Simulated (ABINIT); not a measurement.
Two runs on SnS (Pnma).

It takes space group Pnma (No. 62, orthorhombic). Conventional cell: a = 11.200 Å, b = 3.987 Å, c = 4.334 Å, α = 90.00°, β = 90.00°, γ = 90.00°. Sn has 3 S at 2.63 to 2.67 Å nearest. Nearest to S lie 3 Sn at 2.63 to 2.67 Å. Farther neighbours and most contacts between anions are not listed.

```xyz
8
Lattice="11.2000 0.0000 0.0000 0.0000 3.9870 0.0000 0.0000 0.0000 4.3340" Properties=species:S:1:pos:R:3 pbc="T T T"
Sn    1.3373    0.9968    0.5192
Sn    4.2627    2.9903    2.6862
Sn    6.9373    0.9968    1.6478
Sn    9.8627    2.9903    3.8148
S     9.5290    0.9968    2.0773
S     7.2710    2.9903    4.2443
S     3.9290    0.9968    0.0897
S     1.6710    2.9903    2.2567
```

The cell and positions come from the Crystallography Open Database and are kept as given unless a step says otherwise.

The first (ABINIT, G0W0 on PBE, norm-conserving files, 1×4×4 mesh, 235 bands, screening to 106.1 eV, Godby-Needs plasmon pole) moved the gap on the mesh from 1.03 eV to 1.33 eV.

**Question.** What gap does the second give (ABINIT, evGW on PBE, norm-conserving files, 1×4×4 mesh, 235 bands, screening to 106.1 eV, Godby-Needs plasmon pole, carried to self-consistency)?

1.44 eV, that is +0.11 eV from the first. Updating W too weakens the screening and widens the gap further.

A denser mesh or path gives a starting gap of 0.84 eV: the GW mesh misses a band edge, so its gaps are not the fundamental one.

The 1×4×4 mesh is coarse for this cell, which bears on the long-range parts of exchange and screening.

Measured cost of this study's runs, whether or not they are used above (ABINIT, PBE, SnS, 8 atoms, cutoff 38 Ha), all on 24 MPI ranks of Arm Neoverse N1, shared host:

| run | k-mesh | bands | screening cutoff | frequencies | runs | wall time |
| --- | --- | --- | --- | --- | --- | --- |
| SCF | 2×6×6 | – | – | – | 1 | 3.7 min |
| states at fixed density | 1×4×4 | 257 | – | – | 1 | 7.3 min |
| screening | 1×4×4 | 235 | 3.9 Ha | plasmon pole | 1 | 8 min |
| G0W0 self-energy | 1×4×4 | 235 | 3.9 Ha | plasmon pole | 1 | 50 s |
| screening, one cycle | 1×4×4 | 235 | 3.9 Ha | plasmon pole | 4 | 2.7 to 5.7 min each |
| evGW self-energy, one cycle | 1×4×4 | 235 | 3.9 Ha | plasmon pole | 2 | 11 to 12 min each |

Each time is that of one step. Some steps read the files of earlier runs, which need not all be listed here.

[Paths, hosts, dates, memory and timing lines, banners, echoed tables and standing remarks are left out of the program output.]

[Logs are printed without paths, hosts, clocks, repeated set-up lines and the standing remarks that a program may print on its own settings, such as how far it seeks lower states.]

[Runs of the session that timed out or met a known fault of the program may be left out.]

[Hosts, paths, dates, database ids (printed as entryN), source tags and the programs' standing remarks are cut or masked in the printed files.]

[G0W0 gaps are taken among the corrected bands and points alone; a level outside them can change the order at an edge.]

[Where the unnamed code stands beside ABINIT at settings called matched, ABINIT's density can come from a denser mesh and the files from another edition; pairs whose starting gaps differed by over 0.03 eV were left out, so agreement reads better than it is.]
